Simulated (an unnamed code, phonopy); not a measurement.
## ZnSe (Stilleite): highest at Gamma without the LO-TO term against volume, fitted and tested on a withheld row

System: ZnSe (Stilleite), 1 Zn and 1 Se in the cell, space group F-43m. From the study “ZnSe (Stilleite, F-43m): a volume series of phonon spectra”.

Method: DFT LDA, scalar-relativistic, plane waves, PAW; PAW set soft_1 (unnamed code). Settings shared by all rows: cutoff 420 eV. The log warns that the k-mesh is coarse for the response calculation and asks for a check on a denser one.

Results; the value marked ? is withheld:

| volume (Å³/atom) | highest at Gamma without the LO-TO term (cm⁻¹) |
| --- | --- |
| 20.923 | 229.22 |
| 21.247 | 223.42 |
| 21.57 | 217.79 |
| 21.894 | 212.31 |
| 22.217 | ? |
| 22.649 | 200.13 |

Q: Choose a law, fit it, and give the withheld highest at Gamma without the LO-TO term (volume = 22.217 Å³/atom).

**Law.** A mode with a constant Grüneisen parameter γ obeys ln ω = const − γ ln V, a straight line in u = ln(V/21.894). In symbols, ln ω = c0 + c1 u, with highest at Gamma without the LO-TO term in cm⁻¹.

**Fit.** Least squares on 5 rows: the means are -0.0112734 for u and 5.37686 for ln ω; the sums about the means are Sxx = 0.00369396 and Sxy = -0.00632964. So c1 = Sxy/Sxx = -1.7135 and c0 = 5.37686 − c1 × (-0.0112734) = 5.35754.

| volume (Å³/atom) | u | ln ω | computed | fit | computed − fit |
| --- | --- | --- | --- | --- | --- |
| 20.923 | -0.045364 | 5.4347 | 229.22 | 229.355 | -0.135 |
| 21.247 | -0.029997 | 5.4091 | 223.42 | 223.395 | 0.025 |
| 21.57 | -0.014909 | 5.3835 | 217.79 | 217.693 | 0.097 |
| 21.894 | 0 | 5.3580 | 212.31 | 212.202 | 0.108 |
| 22.649 | 0.033903 | 5.2990 | 200.13 | 200.226 | -0.096 |

The slope gives γ = −c1 = 1.71: the frequency falls as the cell expands.

**Prediction.** At volume = 22.217 Å³/atom, u = 0.014645, the fit gives ln ω = 5.3324, so the law predicts 206.943 cm⁻¹. The computed value is 206.99 cm⁻¹, 0.047 above the prediction (under 0.1 % of it). The row lies between fitted rows, so this is an interpolation.

Measured cost of this study's runs, whether or not they are used above (unnamed code, LDA, ZnSe, 2 atoms, cutoff 420 eV), all on 4 threads of Arm Neoverse V1, shared host:

| run | k-mesh | q-mesh | runs | wall time |
| --- | --- | --- | --- | --- |
| SCF | 6×6×6 | – | 1 | 1.3 s |
| cell relaxation | 8×8×8 | – | 2 | 2.1 to 4.4 s each |
| DFPT phonons | 8×8×8 | 4×4×4 | 6 | 2.3 to 2.6 min each |
| SCF | 8×8×8 | – | 5 | 0.98 to 1.1 s each |

[Hosts, paths, dates, database ids (printed as entryN), source tags and the programs' standing remarks are cut or masked in the printed files.]

[A step with changed settings may run another functional than the one named; its input shows which.]
